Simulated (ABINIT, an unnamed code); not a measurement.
Planning a run of ABINIT 10.8.3.22 (patched build) on CaO (Fm-3m). The input:

```
acell 3*1.0 Angstrom
rprim 
  -0.000000000000 2.403555696000 2.403555696000
  2.403555696000 -0.000000000000 2.403555696000
  2.403555696000 2.403555696000 -0.000000000000
ntypat 2
znucl 20 8
natom 2
typat 1 2
xred 
  0.000000000000 0.000000000000 0.000000000000
  0.500000000000 0.500000000000 0.500000000000
pp_dirpath "pseudos"
pseudos "Ca.upf, O.upf"
ecut 36
ngkpt 8 8 8
nshiftk 1
shiftk 0 0 0
kptopt 1
chksymbreak 0
nband 13
occopt 1
tolvrs 1e-10
nstep 60
prtwf 0
optforces 0
optstress 0
indata_prefix "in"
outdata_prefix "out"
tmpdata_prefix "tmp"
```

```sh
abinit run.abi > log
```

Q: How long will it take on 1 MPI rank of Arm Neoverse V1, shared host, and how much memory?

It took 25 s; on shared hardware allow 13 s to 50 s. Peak host memory was 0.07 GiB.

[Paths, hosts, dates, memory and timing lines, banners, echoed tables and standing remarks are left out of the program output.]

[Logs are printed without paths, hosts, clocks, repeated set-up lines and the standing remarks that a program may print on its own settings, such as how far it seeks lower states.]

[Runs of the session that timed out or met a known fault of the program may be left out.]

[Hosts, paths, dates, database ids (printed as entryN), source tags and the programs' standing remarks are cut or masked in the printed files.]

[G0W0 gaps are taken among the corrected bands and points alone; a level outside them can change the order at an edge.]

[Where the unnamed code stands beside ABINIT at settings called matched, ABINIT's density can come from a denser mesh and the files from another edition; pairs whose starting gaps differed by over 0.03 eV were left out, so agreement reads better than it is.]
